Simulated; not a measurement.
## The self-interstitial O_i (6-fold void) in K2MoO4 (C2/m) at charge 0

Wanted: the geometry of O_i (6-fold void) at charge 0 in K2MoO4 (C2/m), and the states that it brings. We take a cell of 56 host atoms with 1 O put in.

Calculated with an electronic-structure code; plane-wave PAW DFT, PBEsol; relaxation and single points of a defect supercell.

## (1) The starting structure

The cell holds 57 atoms: 16 K, 8 Mo and 33 O. Cell: a = 9.638 Å, b = 11.282 Å, c = 13.703 Å, α = 44.1°, β = 91.4°, γ = 81.4°. It derives from K2MoO4 (space group C2/m). Nearest the centre at fractional (0.076, 0.512, 0.749): O57 at 0.00 Å, O42 at 2.32 Å, O38 at 2.34 Å, O54 at 2.34 Å, Mo20 at 2.34 Å, O52 at 2.34 Å, K14 at 2.36 Å, O48 at 2.62 Å.

The host's dielectric constants go in as inputs: (2.71, 2.75, 2.72) for the electrons alone, principal values (5.40, 6.49, 13.84) with the ions, computed on the host (DFPT, PBEsol).

The cell's shortest repeat is 9.6 Å.

## (2) Relaxation, PBEsol

Each atom starts 0.05 Å or so off its site in a random direction. Forces are taken at one point at (¼, ¼, ¼).

q0.relax/input.yaml

```yaml
crystal:
  lattice:
    - [-3.24276049, 6.0559037, 6.76040207]
    - [9.04886798, 0.0, 6.73828767]
    - [12.29162847, 6.0559037, -0.0221144]
  atoms:
    - { symbol: K, position: [0.13761593, 0.62723073, 0.36238407] }
    - { symbol: K, position: [0.13761593, 0.62723073, 0.86238407] }
    - { symbol: K, position: [0.63761593, 0.12723073, 0.36238407] }
    - { symbol: K, position: [0.63761593, 0.12723073, 0.86238407] }
    - { symbol: K, position: [0.36238407, 0.87276927, 0.13761593] }
    - { symbol: K, position: [0.36238407, 0.87276927, 0.63761593] }
    - { symbol: K, position: [0.86238407, 0.37276927, 0.13761593] }
    - { symbol: K, position: [0.86238407, 0.37276927, 0.63761593] }
    - { symbol: K, position: [0.20372179, 0.04731594, 0.29627821] }
    - { symbol: K, position: [0.20372179, 0.04731594, 0.79627821] }
    - { symbol: K, position: [0.70372179, 0.54731594, 0.29627821] }
    - { symbol: K, position: [0.70372179, 0.54731594, 0.79627821] }
    - { symbol: K, position: [0.29627821, 0.45268406, 0.20372179] }
    - { symbol: K, position: [0.29627821, 0.45268406, 0.70372179] }
    - { symbol: K, position: [0.79627821, 0.95268406, 0.20372179] }
    - { symbol: K, position: [0.79627821, 0.95268406, 0.70372179] }
    - { symbol: Mo, position: [0.47504714, 0.29941831, 0.02495286] }
    - { symbol: Mo, position: [0.47504714, 0.29941831, 0.52495286] }
    - { symbol: Mo, position: [0.97504714, 0.79941831, 0.02495286] }
    - { symbol: Mo, position: [0.97504714, 0.79941831, 0.52495286] }
    - { symbol: Mo, position: [0.02495286, 0.20058169, 0.47504714] }
    - { symbol: Mo, position: [0.02495286, 0.20058169, 0.97504714] }
    - { symbol: Mo, position: [0.52495286, 0.70058169, 0.47504714] }
    - { symbol: Mo, position: [0.52495286, 0.70058169, 0.97504714] }
    - { symbol: O, position: [0.41436176, 0.51096924, 0.34694589] }
    - { symbol: O, position: [0.41436176, 0.51096924, 0.84694589] }
    - { symbol: O, position: [0.91436176, 0.01096924, 0.34694589] }
    - { symbol: O, position: [0.91436176, 0.01096924, 0.84694589] }
    - { symbol: O, position: [0.34694589, 0.72772311, 0.41436176] }
    - { symbol: O, position: [0.34694589, 0.72772311, 0.91436176] }
    - { symbol: O, position: [0.84694589, 0.22772311, 0.41436176] }
    - { symbol: O, position: [0.84694589, 0.22772311, 0.91436176] }
    - { symbol: O, position: [0.08563824, 0.98903076, 0.15305411] }
    - { symbol: O, position: [0.08563824, 0.98903076, 0.65305411] }
    - { symbol: O, position: [0.58563824, 0.48903076, 0.15305411] }
    - { symbol: O, position: [0.58563824, 0.48903076, 0.65305411] }
    - { symbol: O, position: [0.15305411, 0.77227689, 0.08563824] }
    - { symbol: O, position: [0.15305411, 0.77227689, 0.58563824] }
    - { symbol: O, position: [0.65305411, 0.27227689, 0.08563824] }
    - { symbol: O, position: [0.65305411, 0.27227689, 0.58563824] }
    - { symbol: O, position: [0.13656592, 0.22467252, 0.36343408] }
    - { symbol: O, position: [0.13656592, 0.22467252, 0.86343408] }
    - { symbol: O, position: [0.63656592, 0.72467252, 0.36343408] }
    - { symbol: O, position: [0.63656592, 0.72467252, 0.86343408] }
    - { symbol: O, position: [0.36343408, 0.27532748, 0.13656592] }
    - { symbol: O, position: [0.36343408, 0.27532748, 0.63656592] }
    - { symbol: O, position: [0.86343408, 0.77532748, 0.13656592] }
    - { symbol: O, position: [0.86343408, 0.77532748, 0.63656592] }
    - { symbol: O, position: [0.47534799, 0.14239928, 0.02465201] }
    - { symbol: O, position: [0.47534799, 0.14239928, 0.52465201] }
    - { symbol: O, position: [0.97534799, 0.64239928, 0.02465201] }
    - { symbol: O, position: [0.97534799, 0.64239928, 0.52465201] }
    - { symbol: O, position: [0.02465201, 0.35760072, 0.47534799] }
    - { symbol: O, position: [0.02465201, 0.35760072, 0.97534799] }
    - { symbol: O, position: [0.52465201, 0.85760072, 0.47534799] }
    - { symbol: O, position: [0.52465201, 0.85760072, 0.97534799] }
    - { symbol: O, position: [0.076431, 0.512282, 0.748963] }
  host:
    repeats: [1, 1, 1]
    atoms:
      - { symbol: K, position: [0.13761593, 0.62723073, 0.36238407] }
      - { symbol: K, position: [0.13761593, 0.62723073, 0.86238407] }
      # ... 54 more atoms of the perfect host
basis:
  ecutwfc: 420
  xc_grid: 2
hamiltonian:
  xc: pbesol
kpoints:
  mp_grid: { grid: [1, 1, 1], shift: [0.25, 0.25, 0.25] }
scf:
  occupations: { method: fixed }
  max_iter: 100
output:
  forces: true
  charged_corrections:
    epsilon: [2.71, 2.75, 2.72]
    static_epsilon: [[6.43, 0.0, -0.24], [0.0, 13.84, 0.0], [-0.24, 0.0, 5.46]]
    defect_position: [0.076431, 0.512282, 0.748963]
relax:
  f_tol: 0.02
  max_steps: 80
  random_displacement: { amplitude: 0.05, seed: 2017 }
checkpoint:
  write: "../q0.relax.run"
  compress: false
  write_wavefunctions: true
  write_every: 100000
```

Command:

```
> dft run input.yaml --threads 4 --pin off --max-ram 14131MiB --backend cpu --events-out ev --progress --plain --runs-dir out
```

Numbers of over 12 decimals in the logs are rounded to 6 here.

What it wrote:

```text
[... repeated set-up lines and file paths are left out, and long positions are rounded to six places ...]
Engine: dft, aarch64-unknown-linux-gnu
Pseudopotentials: kind: paw
Pseudopotential: K, paw, valence charge 9, recommended cutoff 420 eV (normal), K.paw
Pseudopotential: Mo, paw, valence charge 14, recommended cutoff 420 eV (normal), Mo.paw
Pseudopotential: O, paw, valence charge 6, recommended cutoff 420 eV (normal), O.paw
Functional definition: PBEsol
  exchange = pbesol_x
  correlation = pbesol_c
Crystal: 57 atoms, lattice volume = 1005.578 Å³
Basis set: ecut = 420 eV, 19613 PW (Γ), exchange–correlation on 144×160×192 points (8 copies of the dense FFT grid, shifted against one another)
Bands: 284, of which v1, the nominal top of the filled ones, is band 227 counted from 1 (226 counted from 0)
Symmetry: 1 space group operations
k-points: 1
Non-local potential: K, projectors of the file, l = 0: 3, l = 1: 2, l = 2: 2
Non-local potential: Mo, projectors of the file, l = 0: 3, l = 1: 2, l = 2: 2, l = 3: 1
Non-local potential: O, projectors of the file, l = 0: 2, l = 1: 2, l = 2: 1
PAW form: soft (Blöchl's): semilocal exchange-correlation on the pseudo side does not see the compensation charge
PAW frozen core: K, regenerated for the run's functional, and the local potential with it (the file was generated under x = pbe(κ = 0.804, μ = 0.219515), c = pbe(β = 0.066725))
PAW frozen core: Mo, regenerated for the run's functional, and the local potential with it (the file was generated under x = pbe(κ = 0.804, μ = 0.219515), c = pbe(β = 0.066725))
PAW frozen core: O, regenerated for the run's functional, and the local potential with it (the file was generated under x = pbe(κ = 0.804, μ = 0.219515), c = pbe(β = 0.066725))
PAW one-centre angular grid: K, 110 points (default); XC on 64 Gauss nodes
PAW one-centre angular grid: Mo, 590 points (default); XC on 64 Gauss nodes
PAW one-centre angular grid: O, 110 points (default); XC on 64 Gauss nodes
Initial density: superposition of atomic densities (neutral atoms: chi_scale 0, normalization atom), corrected by the library's trained network
Initial wavefunctions: pseudopotential atomic-orbital guess
Functional: x = pbesol(κ = 0.804, μ = 0.123457), c = pbesol(β = 0.046)
SCF iter   1: F=—  HF=-81975.025205 eV  |F-HF|=—  |Δ(HF+E_count)|=         —  Δρ=2.00e-2  dr2=2.74e0  ethr=1.77e-3  ⟨swp⟩=5.0  Hψ=895  notcnv=0  defer=54
preconditioner: auto → Resta (q_TF=auto, 2.390 Å⁻¹)  ε∞=4.0  [insulator: Δε(μ)=0.112 eV  Ē_g=12.777 eV  n_scr=232 (ndim 8)  ℏωp=22.2 eV  f_vac=0.110  ε∞_Penn≈4.0]
SCF iter   2: F=—  HF=-81975.037329 eV  |F-HF|=—  |Δ(HF+E_count)|=   1.21e-2  Δρ=3.17e-2  dr2=4.87e0  ethr=6.03e-4  ⟨swp⟩=3.0  Hψ=487  notcnv=0  defer=53
SCF iter   3: F=—  HF=-81974.602954 eV  |F-HF|=—  |Δ(HF+E_count)|=   4.34e-1  Δρ=1.48e-2  dr2=1.31e0  ethr=6.03e-4  ⟨swp⟩=2.0  Hψ=452  notcnv=0  defer=55
SCF iter   4: F=—  HF=-81974.536709 eV  |F-HF|=—  |Δ(HF+E_count)|=   6.62e-2  Δρ=1.62e-2  dr2=9.87e-1  ethr=2.89e-4  ⟨swp⟩=2.0  Hψ=234  notcnv=0  defer=53
SCF iter   5: F=—  HF=-81974.507838 eV  |F-HF|=—  |Δ(HF+E_count)|=   2.89e-2  Δρ=2.58e-2  dr2=2.19e0  ethr=2.17e-4  ⟨swp⟩=2.0  Hψ=232  notcnv=0  defer=53
SCF iter   6: F=—  HF=-81974.512197 eV  |F-HF|=—  |Δ(HF+E_count)|=   4.36e-3  Δρ=1.36e-2  dr2=7.13e-1  ethr=2.17e-4  ⟨swp⟩=4.0  Hψ=234  notcnv=0  defer=53
SCF iter   7: F=—  HF=-81974.504775 eV  |F-HF|=—  |Δ(HF+E_count)|=   7.42e-3  Δρ=1.28e-2  dr2=6.54e-1  ethr=1.57e-4  ⟨swp⟩=2.0  Hψ=308  notcnv=0  defer=55
SCF iter   8: F=—  HF=-81974.482515 eV  |F-HF|=—  |Δ(HF+E_count)|=   2.23e-2  Δρ=1.01e-2  dr2=3.14e-1  ethr=1.44e-4  ⟨swp⟩=2.0  Hψ=234  notcnv=0  defer=54
SCF iter   9: F=—  HF=-81974.490745 eV  |F-HF|=—  |Δ(HF+E_count)|=   8.23e-3  Δρ=2.53e-2  dr2=2.55e0  ethr=6.91e-5  ⟨swp⟩=3.0  Hψ=236  notcnv=0  defer=55  recentre
SCF iter  10: F=—  HF=-81974.502620 eV  |F-HF|=—  |Δ(HF+E_count)|=   1.19e-2  Δρ=1.42e-2  dr2=7.92e-1  ethr=6.91e-5  ⟨swp⟩=2.0  Hψ=234  notcnv=0  defer=55
SCF iter  11: F=—  HF=-81974.480170 eV  |F-HF|=—  |Δ(HF+E_count)|=   2.25e-2  Δρ=1.24e-2  dr2=6.22e-1  ethr=6.91e-5  ⟨swp⟩=2.0  Hψ=234  notcnv=0  defer=55
SCF iter  12: F=—  HF=-81974.479418 eV  |F-HF|=—  |Δ(HF+E_count)|=   7.51e-4  Δρ=1.96e-2  dr2=1.52e0  ethr=6.91e-5  ⟨swp⟩=1.0  Hψ=303  notcnv=0  defer=55  recentre
SCF iter  13: F=—  HF=-81974.474599 eV  |F-HF|=—  |Δ(HF+E_count)|=   4.82e-3  Δρ=1.12e-2  dr2=5.09e-1  ethr=6.91e-5  ⟨swp⟩=1.0  Hψ=235  notcnv=0  defer=54
SCF iter  14: F=—  HF=-81974.472413 eV  |F-HF|=—  |Δ(HF+E_count)|=   2.19e-3  Δρ=1.78e-2  dr2=1.28e0  ethr=6.91e-5  ⟨swp⟩=1.0  Hψ=235  notcnv=0  defer=52  recentre
SCF iter  15: F=—  HF=-81974.472166 eV  |F-HF|=—  |Δ(HF+E_count)|=   2.47e-4  Δρ=9.61e-3  dr2=3.71e-1  ethr=6.91e-5  ⟨swp⟩=1.0  Hψ=235  notcnv=0  defer=49
SCF iter  16: F=—  HF=-81974.480846 eV  |F-HF|=—  |Δ(HF+E_count)|=   8.68e-3  Δρ=2.61e-2  dr2=2.56e0  ethr=6.91e-5  ⟨swp⟩=1.0  Hψ=235  notcnv=0  defer=49  recentre
SCF iter  17: F=—  HF=-81974.478960 eV  |F-HF|=—  |Δ(HF+E_count)|=   1.89e-3  Δρ=2.56e-2  dr2=2.51e0  ethr=6.91e-5  ⟨swp⟩=1.0  Hψ=235  notcnv=0  defer=49
SCF iter  18: F=—  HF=-81974.472454 eV  |F-HF|=—  |Δ(HF+E_count)|=   6.51e-3  Δρ=1.07e-2  dr2=4.66e-1  ethr=6.91e-5  ⟨swp⟩=1.0  Hψ=235  notcnv=0  defer=49
SCF iter  19: F=—  HF=-81974.472210 eV  |F-HF|=—  |Δ(HF+E_count)|=   2.44e-4  Δρ=1.70e-2  dr2=1.17e0  ethr=6.91e-5  ⟨swp⟩=1.0  Hψ=235  notcnv=0  defer=49  recentre
SCF iter  20: F=—  HF=-81974.471491 eV  |F-HF|=—  |Δ(HF+E_count)|=   7.19e-4  Δρ=9.90e-3  dr2=3.67e-1  ethr=6.91e-5  ⟨swp⟩=1.0  Hψ=235  notcnv=0  defer=49
SCF iter  21: F=—  HF=-81974.471359 eV  |F-HF|=—  |Δ(HF+E_count)|=   1.33e-4  Δρ=5.52e-3  dr2=1.23e-1  ethr=6.91e-5  ⟨swp⟩=1.0  Hψ=235  notcnv=0  defer=49
SCF iter  22: F=—  HF=-81974.471249 eV  |F-HF|=—  |Δ(HF+E_count)|=   1.09e-4  Δρ=2.30e-3  dr2=2.11e-2  ethr=2.70e-5  ⟨swp⟩=1.0  Hψ=235  notcnv=0  defer=49
SCF iter  23: F=—  HF=-81974.471257 eV  |F-HF|=—  |Δ(HF+E_count)|=   8.17e-6  Δρ=5.63e-4  dr2=9.70e-4  ethr=4.65e-6  ⟨swp⟩=1.0  Hψ=235  notcnv=0  defer=49
SCF iter  24: F=—  HF=-81974.471484 eV  |F-HF|=—  |Δ(HF+E_count)|=   2.26e-4  Δρ=5.57e-4  dr2=9.64e-4  ethr=2.14e-7  ⟨swp⟩=1.0  Hψ=284  notcnv=0  defer=49
SCF iter  25: F=—  HF=-81974.471493 eV  |F-HF|=—  |Δ(HF+E_count)|=   9.35e-6  Δρ=1.39e-3  dr2=7.79e-3  ethr=2.12e-7  ⟨swp⟩=1.0  Hψ=235  notcnv=0  defer=49  recentre
SCF iter  26: F=—  HF=-81974.471515 eV  |F-HF|=—  |Δ(HF+E_count)|=   2.16e-5  Δρ=2.45e-3  dr2=2.21e-2  ethr=2.12e-7  ⟨swp⟩=1.0  Hψ=235  notcnv=0  defer=49
[...]
SCF iter  33: F=-81974.471488 eV  HF=-81974.471489 eV  |F-HF|=5.57e-7  |Δ(HF+E_count)|=   7.87e-9  Δρ=1.41e-5  dr2=7.96e-7  ethr=2.20e-9  ⟨swp⟩=1.0  Hψ=288  notcnv=0
SCF 1 converged in 33 iterations: F = -81974.471488 eV  dr2 = 7.96e-7
  greatest PAW one-centre occupation: 0.999 electrons in one spin orbital (limit 2), on the Mo atom at site 23 (counted from 0), in its partial waves of l = 0
relax step   1: F+E_penalty+E_count = -81974.47148835 eV  Δ(F+E_penalty+E_count) = +0.000e0 eV  max|allowed force component| = 4.092e0 eV/Å  Δτ_max = 0.0000 Å  (33 SCF iters, dr2 threshold 1.00e-5 eV, accepted)
[... the SCF cycles and remarks between the steps are left out from here to the last step ...]
relax step   2: F+E_penalty+E_count = -81976.07582748 eV  Δ(F+E_penalty+E_count) = -1.604e0 eV  max|allowed force component| = 1.220e0 eV/Å  Δτ_max = 0.1946 Å  (23 SCF iters, dr2 threshold 1.00e-4 eV, accepted)
relax step   3: F+E_penalty+E_count = -81976.84909532 eV  Δ(F+E_penalty+E_count) = -7.733e-1 eV  max|allowed force component| = 2.342e0 eV/Å  Δτ_max = 0.1949 Å  (8 SCF iters, dr2 threshold 9.31e-5 eV, accepted)
relax step   4: F+E_penalty+E_count = -81977.69879332 eV  Δ(F+E_penalty+E_count) = -8.497e-1 eV  max|allowed force component| = 2.384e0 eV/Å  Δτ_max = 0.1948 Å  (8 SCF iters, dr2 threshold 1.00e-4 eV, accepted)
relax step   5: F+E_penalty+E_count = -81978.11863925 eV  Δ(F+E_penalty+E_count) = -4.198e-1 eV  max|allowed force component| = 3.087e0 eV/Å  Δτ_max = 0.1948 Å  (7 SCF iters, dr2 threshold 1.00e-4 eV, accepted)
relax step   6: F+E_penalty+E_count = -81978.45215374 eV  Δ(F+E_penalty+E_count) = -3.335e-1 eV  max|allowed force component| = 1.176e0 eV/Å  Δτ_max = 0.2000 Å  (7 SCF iters, dr2 threshold 1.00e-4 eV, accepted)
relax step   7: F+E_penalty+E_count = -81978.58632201 eV  Δ(F+E_penalty+E_count) = -1.342e-1 eV  max|allowed force component| = 2.545e-1 eV/Å  Δτ_max = 0.1937 Å  (7 SCF iters, dr2 threshold 1.00e-4 eV, accepted)
relax step   8: F+E_penalty+E_count = -81978.62463387 eV  Δ(F+E_penalty+E_count) = -3.831e-2 eV  max|allowed force component| = 3.838e-1 eV/Å  Δτ_max = 0.1931 Å  (9 SCF iters, dr2 threshold 4.05e-6 eV, accepted)
relax step   9: F+E_penalty+E_count = -81978.64295550 eV  Δ(F+E_penalty+E_count) = -1.832e-2 eV  max|allowed force component| = 4.118e-1 eV/Å  Δτ_max = 0.1780 Å  (8 SCF iters, dr2 threshold 9.20e-6 eV, accepted)
relax step  10: F+E_penalty+E_count = -81978.64780395 eV  Δ(F+E_penalty+E_count) = -4.848e-3 eV  max|allowed force component| = 2.837e-1 eV/Å  Δτ_max = 0.2000 Å  (7 SCF iters, dr2 threshold 1.00e-4 eV, accepted)
relax step  11: F+E_penalty+E_count = -81978.66033206 eV  Δ(F+E_penalty+E_count) = -1.253e-2 eV  max|allowed force component| = 6.097e-2 eV/Å  Δτ_max = 0.0588 Å  (6 SCF iters, dr2 threshold 3.82e-5 eV, accepted)
SCF iter   1: F=—  HF=-81978.663828 eV  |F-HF|=—  |Δ(HF+E_count)|=         —  Δρ=2.02e-3  dr2=1.28e-2  ethr=2.64e-5  ⟨swp⟩=5.0  Hψ=593  notcnv=0  defer=55
SCF iter   2: F=—  HF=-81978.661710 eV  |F-HF|=—  |Δ(HF+E_count)|=   2.12e-3  Δρ=1.02e-3  dr2=3.07e-3  ethr=2.81e-6  ⟨swp⟩=2.0  Hψ=483  notcnv=0  defer=55
SCF iter   3: F=—  HF=-81978.661732 eV  |F-HF|=—  |Δ(HF+E_count)|=   2.17e-5  Δρ=5.16e-4  dr2=2.80e-3  ethr=6.76e-7  ⟨swp⟩=2.0  Hψ=414  notcnv=0  defer=55
SCF iter   4: F=—  HF=-81978.661275 eV  |F-HF|=—  |Δ(HF+E_count)|=   4.57e-4  Δρ=9.20e-5  dr2=6.13e-5  ethr=6.17e-7  ⟨swp⟩=2.0  Hψ=413  notcnv=0  defer=51
SCF iter   5: F=—  HF=-81978.661516 eV  |F-HF|=—  |Δ(HF+E_count)|=   2.41e-4  Δρ=3.98e-5  dr2=1.62e-5  ethr=1.35e-8  ⟨swp⟩=2.0  Hψ=412  notcnv=0  defer=51
SCF iter   6: F=—  HF=-81978.661516 eV  |F-HF|=—  |Δ(HF+E_count)|=   4.75e-8  Δρ=2.02e-5  dr2=4.11e-6  ethr=3.57e-9  ⟨swp⟩=2.0  Hψ=412  notcnv=0  defer=51
SCF iter   7: F=—  HF=-81978.661517 eV  |F-HF|=—  |Δ(HF+E_count)|=   7.73e-7  Δρ=7.73e-6  dr2=6.20e-7  ethr=9.06e-10  ⟨swp⟩=2.0  Hψ=331  notcnv=0  defer=51
SCF iter   8: F=—  HF=-81978.661517 eV  |F-HF|=—  |Δ(HF+E_count)|=   1.91e-7  Δρ=4.22e-6  dr2=2.00e-7  ethr=1.37e-10  ⟨swp⟩=2.0  Hψ=412  notcnv=0  defer=51
SCF iter   9: F=-81978.661517 eV  HF=-81978.661517 eV  |F-HF|=9.60e-9  |Δ(HF+E_count)|=   1.24e-8  Δρ=8.89e-7  dr2=9.81e-9  ethr=2.20e-11  ⟨swp⟩=4.0  Hψ=792  notcnv=0
SCF 12 converged in 9 iterations: F = -81978.661517 eV  dr2 = 9.81e-9
relax step  12: F+E_penalty+E_count = -81978.66151716 eV  Δ(F+E_penalty+E_count) = -1.185e-3 eV  max|allowed force component| = 1.710e-2 eV/Å  Δτ_max = 0.0321 Å  (9 SCF iters, accepted)
NSCF: frozen V_eff on 1 k-points
the band table was solved once a step of the walk had ended and its energy, with any forces and stress, was formed, with the checks that follow a solve (1203 applications of the Hamiltonian). They found nothing against the state; [...]
SCF converged after 9 iterations
Free energy (F): -81978.661517 eV
Harris-Foulkes:  -81978.661517 eV  (|F-HF|=9.60e-9)
Internal energy: -81978.661517 eV  (E = F + TS)
E sigma→0 (E₀):  -81978.661517 eV
Fermi energy:    4.485478 eV
--- Per-component energies (eV) ---
  E_band       = -4239.859442
  E_kinetic    = 13320.358292
  E_local      = -36711.331870  (includes V_loc(G=0)·N_el)
  E_nonlocal   = 2952.102640
  E_hartree    = 13250.148175
  E_xc         = -5985.457927
  E_vxc        = -7511.132910  (∫ρ·V_xc dr)
  E_paw        = -42350.475709  (= ΣΔE_a)
  E_vpaw       = -2790.232511  (= ΣTr[D̂ρ^β])
  E_aug_tail   = 0.080856  (compensation charges beyond the density's cutoff)
  E_ewald      = -26458.651032
  E_core_change = 4.565058  (= ΣΔE_core)
  E_smearing   = -0.000000  (= −TS)
  E_closure    = -0.000000  (closes the sum)
  Σ components = -81978.661517   (vs F -81978.661517, Δ=0.00e0)
--- Forces (eV/Å), atoms counted from 1 ---
  atom   1  K     -0.00262215    -0.00179501    -0.00007373
  atom   2  K     -0.00066616    -0.00162307    -0.00065622
  [... 11 atoms left out ...]
  atom  14  K      0.00052508     0.00255833    -0.00080350
  [... 5 atoms left out ...]
  atom  20  Mo     0.00812296     0.00969965     0.00655096
  [... 1 atom left out ...]
  atom  22  Mo    -0.00178541    -0.00512308    -0.00364276
  [... 15 atoms left out ...]
  atom  38  O     -0.00062575     0.00972502    -0.01709616
  [... 3 atoms left out ...]
  atom  42  O     -0.00077434    -0.00055581     0.00259766
  [... 5 atoms left out ...]
  atom  48  O     -0.00608298     0.00002090     0.00006180
  [... 3 atoms left out ...]
  atom  52  O      0.00290822    -0.00004558     0.00231855
  [... 1 atom left out ...]
  atom  54  O      0.00335378     0.00103982     0.00364935
  [... 2 atoms left out ...]
  atom  57  O     -0.00164001    -0.00155512     0.00731630
  max |Σ_I F_I| component: 2.06e-5 eV/Å
--- Band table (eV) ---
  k-point 0: bands = ["-56.8524", "-56.5502", "-56.5454", "-56.5445", [... 276 left out ...] "12.0221", "12.0780", "12.1233", "12.2089"]
--- Relaxed structure (12 steps of the walk, 12 accepted, 0 SCFs on fresh bases) ---
  F+E_penalty+E_count = -81978.66151716 eV   max|allowed force component| = 1.710e-2 eV/Å
  atoms:
    - { symbol: K, position: [0.132402, 0.627460, 0.361045] }
    - { symbol: K, position: [0.148596, 0.608301, 0.891999] }
    [... 11 atoms left out ...]
    - { symbol: K, position: [0.314812, 0.426704, 0.719202] }
    [... 5 atoms left out ...]
    - { symbol: Mo, position: [0.955819, 0.800663, 0.518606] }
    [... 1 atom left out ...]
    - { symbol: Mo, position: [0.021356, 0.201562, 0.971775] }
    [... 15 atoms left out ...]
    - { symbol: O, position: [0.148236, 0.818213, 0.549306] }
    [... 3 atoms left out ...]
    - { symbol: O, position: [0.122610, 0.235975, 0.850142] }
    [... 5 atoms left out ...]
    - { symbol: O, position: [0.821992, 0.806816, 0.600915] }
    [... 3 atoms left out ...]
    - { symbol: O, position: [0.940354, 0.667239, 0.496583] }
    [... 1 atom left out ...]
    - { symbol: O, position: [0.017536, 0.359101, 0.971986] }
    [... 2 atoms left out ...]
    - { symbol: O, position: [0.120976, 0.649476, 0.680064] }
```

It took 2.5 min on 4 threads of Arm Neoverse V2, shared host; peak memory 1.9 GiB; 9.4 min of CPU time.

Relaxation path:

| step | energy less that of the first step (eV) | largest force component (eV/Å) |
| --- | --- | --- |
| 1 | 0.0000 | 4.0921 |
| 2 | -1.6043 | 1.2202 |
| 3 | -2.3776 | 2.3420 |
| 4 | -3.2273 | 2.3836 |
| 5 | -3.6472 | 3.0868 |
| 6 | -3.9807 | 1.1765 |
| 7 | -4.1148 | 0.2545 |
| 8 | -4.1531 | 0.3838 |
| 9 | -4.1715 | 0.4118 |
| 10 | -4.1763 | 0.2837 |
| 11 | -4.1888 | 0.0610 |
| 12 | -4.1900 | 0.0171 |

The atoms that moved most (Å, from the sites as typed, ahead of the random displacement, the mean shift of all atoms taken out):

| atom | dx | dy | dz | length |
| --- | --- | --- | --- | --- |
| O57 | 0.254 | -0.146 | 1.224 | 1.258 |
| O48 | -0.015 | -0.466 | -0.071 | 0.471 |
| O52 | -0.003 | -0.381 | -0.072 | 0.387 |
| O38 | -0.011 | -0.248 | 0.274 | 0.370 |
| K2 | 0.161 | 0.247 | -0.058 | 0.301 |
| K14 | -0.101 | 0.207 | -0.054 | 0.237 |
| O43 | -0.008 | -0.224 | -0.055 | 0.231 |
| O46 | -0.043 | 0.191 | -0.065 | 0.206 |

The largest force component ends at 0.0171 eV/Å, within the tolerance of 0.02 eV/Å. The energy fell by 4.19 eV, counted from the randomly displaced start.

Neighbours of O57 at the end:

| atom | distance (Å) |
| --- | --- |
| O38 | 1.475 |
| Mo20 | 1.982 |
| K2 | 2.590 |
| K14 | 2.590 |
| O48 | 2.860 |
| O52 | 2.888 |
| O26 | 3.086 |
| O54 | 3.173 |

Among the atoms that came to bonding distance: O38–O57 1.47 Å (from 2.34).

(Continued in part 2 of 2.)

[Logs are printed without paths, hosts, clocks, repeated set-up lines and the standing remarks that a program may print on its own settings, such as how far it seeks lower states.]

[Hosts, paths, dates, database ids (printed as entryN), source tags and the programs' standing remarks are cut or masked in the printed files.]

[A defect's name tells the site on which it was built; relaxed atoms can leave that site.]

[For some hosts the program warned that the k-mesh of the response run may be too coarse for force constants and the static dielectric constant; such warnings are not shown here.]
